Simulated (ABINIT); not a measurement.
# AlAs (F-43m): G0W0 in ABINIT against the wavefunction cutoff in GW, part 2 of 2

Aim: move the wavefunction cutoff in GW of a G0W0 run on AlAs (F-43m) over a wide range.

ABINIT 10.8.3; LDA and many-body steps on it, plane waves. Known limits of the many-body steps: not at the basis limit; exchange with frozen shells missing; no spin-orbit coupling; coarse k mesh.

So far. Step 2 (Screening, 4×4×4 mesh, 27 bands, screening to 106.1 eV): Local fields lower ε∞ by 11 %. On a Γ-centred mesh this coarse the value itself is usually too large, while a short band sum pulls it down. Step 5 (17 Ha): The gap on the mesh goes from 1.35 eV to 2.16 eV, a correction of +0.81 eV.

## 6. Screening, 4×4×4 mesh, 27 bands, screening to 106.1 eV

This step: RPA screening on LDA, plane waves, norm-conserving pseudopotentials.

The input, run.abi:

```
acell 3*1.0 Angstrom
rprim 
  0.000000000000 2.830400000000 2.830400000000
  2.830400000000 0.000000000000 2.830400000000
  2.830400000000 2.830400000000 -0.000000000000
ntypat 2
znucl 13 33
natom 2
typat 1 2
xred 
  0.000000000000 0.000000000000 0.000000000000
  0.250000000000 0.250000000000 0.250000000000
pp_dirpath "pseudos"
pseudos "Al.upf, As.upf"
ecut 34
ngkpt 4 4 4
nshiftk 1
shiftk 0 0 0
kptopt 1
chksymbreak 0
istwfk *1
occopt 1
irdwfk 1
optdriver 3
nband 27
ecuteps 3.9
inclvkb 2
awtr 1
symchi 1
ecutwfn 25.5
indata_prefix "in"
outdata_prefix "out"
tmpdata_prefix "tmp"
```

On the command line:

```bash
> OMP_NUM_THREADS=1 mpirun -n 4 abinit run.abi > log
```

The log of the run:

```text
.Version 10.8.3 of ABINIT. v10.8.2 released Aug 2026.

 Symmetries : space group F-4 3 m (#216); Bravais cF (face-center cubic)
[... echo of the input left out ...]
== DATASET  1 ==================================================================
-   mpi_nproc: 4, omp_nthreads: 1 (-1 if OMP is not activated)

--- !DatasetInfo
iteration_state: {dtset: 1, }
dimensions: {natom: 2, nkpt: 8, mband: 27, nsppol: 1, nspinor: 1, nspden: 1, mpw: 1893, }
cutoff_energies: {ecut:  25.5, pawecutdg:  -1.0, }
[...]
--------------------------------------------------------------------------------
[... chi0 elements left out ...]
 For q-point:  0.000010 0.000020 0.000030
  dielectric constant =  15.7710
  dielectric constant without local fields =  17.7255

  Average fulfillment of the sum rule on Im[epsilon] for q-point    1 :     26.77  [%]
[... wings left out ...]
  q-point number  2        q = ( 0.250000, 0.000000, 0.000000) [r.l.u.]
--------------------------------------------------------------------------------
[... chi0 elements left out ...]
  Average fulfillment of the sum rule on Im[epsilon] for q-point    2 :     42.76  [%]

 [... 6 further q-points ...]
```

Wall time 4.5 s (4 MPI ranks of Arm Neoverse V1, shared host); peak memory 0.36 GiB.

Numbers from this step:

```yaml
eps_infinity_with_local_fields_on_this_mesh_along_the_program_s_q_direction: 15.77
the_same_without_local_fields: 17.73
plasma_frequency: 23.38 eV
plane_waves_in_the_screening_matrix: 113
```

## 7. 25.5 Ha

This step: G0W0 on LDA, plane waves, norm-conserving pseudopotentials.

Edit run.abi of step 6 so:

```diff
@@ -23,8 +23,17 @@
 irdwfk 1
-optdriver 3
+optdriver 4
 nband 27
+gwcalctyp 0
+ecutsigx 25.5
+symsigma 1
+nkptgw 2
+kptgw 
+  0.0000000000 0.0000000000 0.0000000000
+  0.5000000000 0.5000000000 0.0000000000
+bdgw 
+  7 13
+  8 11
 ecuteps 3.9
-inclvkb 2
-awtr 1
-symchi 1
+irdscr 1
+ppmodel 1
 ecutwfn 25.5
```

The log of the run:

```text
.Version 10.8.3 of ABINIT. v10.8.2 released Aug 2026.

 Symmetries : space group F-4 3 m (#216); Bravais cF (face-center cubic)
[... echo of the input left out ...]
== DATASET  1 ==================================================================
-   mpi_nproc: 4, omp_nthreads: 1 (-1 if OMP is not activated)

--- !DatasetInfo
iteration_state: {dtset: 1, }
dimensions: {natom: 2, nkpt: 8, mband: 27, nsppol: 1, nspinor: 1, nspden: 1, mpw: 1893, }
cutoff_energies: {ecut:  25.5, pawecutdg:  -1.0, }
[...]
Band     E0 <VxcDFT>   SigX SigC(E0)      Z dSigC/dE  Sig(E)    E-E0       E
[...]
10   5.060  -8.530  -4.567  -3.247   0.804  -0.244  -7.955   0.575   5.635
       11   5.922  -9.149  -5.061  -3.194   0.801  -0.248  -8.432   0.717   6.638

== END DATASET(S) ==============================================================
================================================================================

 -outvars: echo values of variables after computation  --------
           etotal      0.0000000000E+00
            nband          27
             nkpt           8
          spgroup         216
 [... the other variables as echoed above ...]

 Calculation completed.
```

Elapsed: 3 s, on 4 MPI ranks; peak memory 0.33 GiB.

Numbers from this step:

```yaml
g0w0_gap_on_the_points_computed: 2.180 eV
starting_gap_on_the_mesh: 1.351 eV
k_of_the_valence_top: 0, 0, 0
k_of_the_conduction_bottom: 0.5, 0.5, 0
least_direct_g0w0_gap_on_the_computed_points: 2.867 eV
```

Against the run before, the gap moves by +0.022 eV.

## 8. Screening, 4×4×4 mesh, 27 bands, screening to 106.1 eV

This step: RPA screening on LDA, plane waves, norm-conserving pseudopotentials.

Edit run.abi of step 7 so:

```diff
@@ -23,18 +23,8 @@
 irdwfk 1
-optdriver 4
+optdriver 3
 nband 27
-gwcalctyp 0
-ecutsigx 25.5
-symsigma 1
-nkptgw 2
-kptgw 
-  0.0000000000 0.0000000000 0.0000000000
-  0.5000000000 0.5000000000 0.0000000000
-bdgw 
-  7 13
-  8 11
 ecuteps 3.9
-irdscr 1
-ppmodel 1
-ecutwfn 25.5
+inclvkb 2
+awtr 1
+symchi 1
 indata_prefix "in"
```

The log of the run:

```text
.Version 10.8.3 of ABINIT. v10.8.2 released Aug 2026.

 Symmetries : space group F-4 3 m (#216); Bravais cF (face-center cubic)
[... echo of the input left out ...]
== DATASET  1 ==================================================================
-   mpi_nproc: 4, omp_nthreads: 1 (-1 if OMP is not activated)

--- !DatasetInfo
iteration_state: {dtset: 1, }
dimensions: {natom: 2, nkpt: 8, mband: 27, nsppol: 1, nspinor: 1, nspden: 1, mpw: 2914, }
cutoff_energies: {ecut:  34.0, pawecutdg:  -1.0, }
[...]
--------------------------------------------------------------------------------
[... chi0 elements left out ...]
 For q-point:  0.000010 0.000020 0.000030
  dielectric constant =  15.7235
  dielectric constant without local fields =  17.6666

  Average fulfillment of the sum rule on Im[epsilon] for q-point    1 :     26.78  [%]
[... wings left out ...]
  q-point number  2        q = ( 0.250000, 0.000000, 0.000000) [r.l.u.]
--------------------------------------------------------------------------------
[... chi0 elements left out ...]
  Average fulfillment of the sum rule on Im[epsilon] for q-point    2 :     42.76  [%]

 [... 6 further q-points ...]
```

The job ended after 5.3 s (4 MPI ranks; peak memory 0.43 GiB).

Numbers from this step:

* ε∞ with local fields, on this mesh, along the program's q direction: 15.72
* the same without local fields: 17.67
* plasma frequency: 23.39 eV
* plane waves in the screening matrix: 113

## 9. 34 Ha

This step: G0W0 on LDA, plane waves, norm-conserving pseudopotentials.

Edit run.abi of step 8 so:

```diff
@@ -23,8 +23,17 @@
 irdwfk 1
-optdriver 3
+optdriver 4
 nband 27
+gwcalctyp 0
+ecutsigx 34
+symsigma 1
+nkptgw 2
+kptgw 
+  0.0000000000 0.0000000000 0.0000000000
+  0.5000000000 0.5000000000 0.0000000000
+bdgw 
+  7 13
+  8 11
 ecuteps 3.9
-inclvkb 2
-awtr 1
-symchi 1
+irdscr 1
+ppmodel 1
 indata_prefix "in"
```

The log of the run:

```text
.Version 10.8.3 of ABINIT. v10.8.2 released Aug 2026.

 Symmetries : space group F-4 3 m (#216); Bravais cF (face-center cubic)
[... echo of the input left out ...]
== DATASET  1 ==================================================================
-   mpi_nproc: 4, omp_nthreads: 1 (-1 if OMP is not activated)

--- !DatasetInfo
iteration_state: {dtset: 1, }
dimensions: {natom: 2, nkpt: 8, mband: 27, nsppol: 1, nspinor: 1, nspden: 1, mpw: 2914, }
cutoff_energies: {ecut:  34.0, pawecutdg:  -1.0, }
[...]
Band     E0 <VxcDFT>   SigX SigC(E0)      Z dSigC/dE  Sig(E)    E-E0       E
[...]
10   5.060  -8.534  -4.576  -3.248   0.803  -0.245  -7.963   0.570   5.630
       11   5.922  -9.156  -5.076  -3.195   0.801  -0.248  -8.446   0.710   6.632

== END DATASET(S) ==============================================================
================================================================================

 -outvars: echo values of variables after computation  --------
           etotal      0.0000000000E+00
            nband          27
             nkpt           8
          spgroup         216
 [... the other variables as echoed above ...]

 Calculation completed.
```

It took 3.4 s on 4 MPI ranks; peak memory 0.49 GiB; 13 s of CPU time.

This step gave:

- G0W0 gap on the points computed: 2.174 eV
- starting gap on the mesh: 1.351 eV
- k of the valence top: 0, 0, 0
- k of the conduction bottom: 0.5, 0.5, 0
- least direct G0W0 gap on the computed points: 2.868 eV

Against the run before, the gap moves by −0.006 eV.

## 10. The runs together

Times are wall times on 4 MPI ranks of Arm Neoverse V1, shared host, good to a factor of about two. A run's time includes the screening step that it read.

| run | mesh | bands | screening cutoff (eV) | DFT gap (eV) | gap on the mesh (eV) | direct (eV) | ε∞ used | time |
| --- | --- | --- | --- | --- | --- | --- | --- | --- |
| 10.2 Ha | 4×4×4 | 27 | 106.1 | 1.351 | 2.038 | 2.830 | 15.68 | 6 s |
| 17 Ha | 4×4×4 | 27 | 106.1 | 1.351 | 2.158 | 2.852 | 15.94 | 7.2 s |
| 25.5 Ha | 4×4×4 | 27 | 106.1 | 1.351 | 2.180 | 2.867 | 15.77 | 7.6 s |
| 34 Ha | 4×4×4 | 27 | 106.1 | 1.351 | 2.174 | 2.868 | 15.72 | 8.7 s |

## 11. Results

```yaml
10p2_ha: 2.038 eV
17_ha: 2.158 eV
25p5_ha: 2.180 eV
34_ha: 2.174 eV
known_limits: not at the basis limit; exchange with frozen shells missing; no spin-orbit coupling; coarse k mesh
```

The setting moved: wavefunction cutoff in GW. From 10.2 Ha to 34 Ha the gap moves by +0.14 eV. It holds to 0.03 eV from 17 Ha on. Bands and screening cutoff are coupled, so a series along one setting does not show full convergence. The exchange cutoff follows the wavefunction cutoff here. Bands and cutoff are finite, so the gap is not at the basis limit. The miss can reach some tenths of an eV and take either sign; the mesh is an error of its own. In the G0W0 runs levels were corrected at 2 k points alone, so a gap called «on the mesh» is the least over those, and an edge elsewhere would be missed. The 4×4×4 mesh is coarse for this cell, which bears on the long-range parts of exchange and screening. The norm-conserving file of at least one element keeps a d shell over frozen s and p shells of the same row. Exchange with those shells is missing from the self-energy, an error of 0.3 to 0.9 eV in cases checked, whose sign depends on which edge lies on those atoms. The many-body steps are scalar-relativistic: spin-orbit coupling is not in them.

[Paths, hosts, dates, memory and timing lines, banners, echoed tables and standing remarks are left out of the program output.]

[Logs are printed without paths, hosts, clocks, repeated set-up lines and the standing remarks that a program may print on its own settings, such as how far it seeks lower states.]

[Runs of the session that timed out or met a known fault of the program may be left out.]

[Hosts, paths, dates, database ids (printed as entryN), source tags and the programs' standing remarks are cut or masked in the printed files.]

[G0W0 gaps are taken among the corrected bands and points alone; a level outside them can change the order at an edge.]

[Where the unnamed code stands beside ABINIT at settings called matched, ABINIT's density can come from a denser mesh and the files from another edition; pairs whose starting gaps differed by over 0.03 eV were left out, so agreement reads better than it is.]
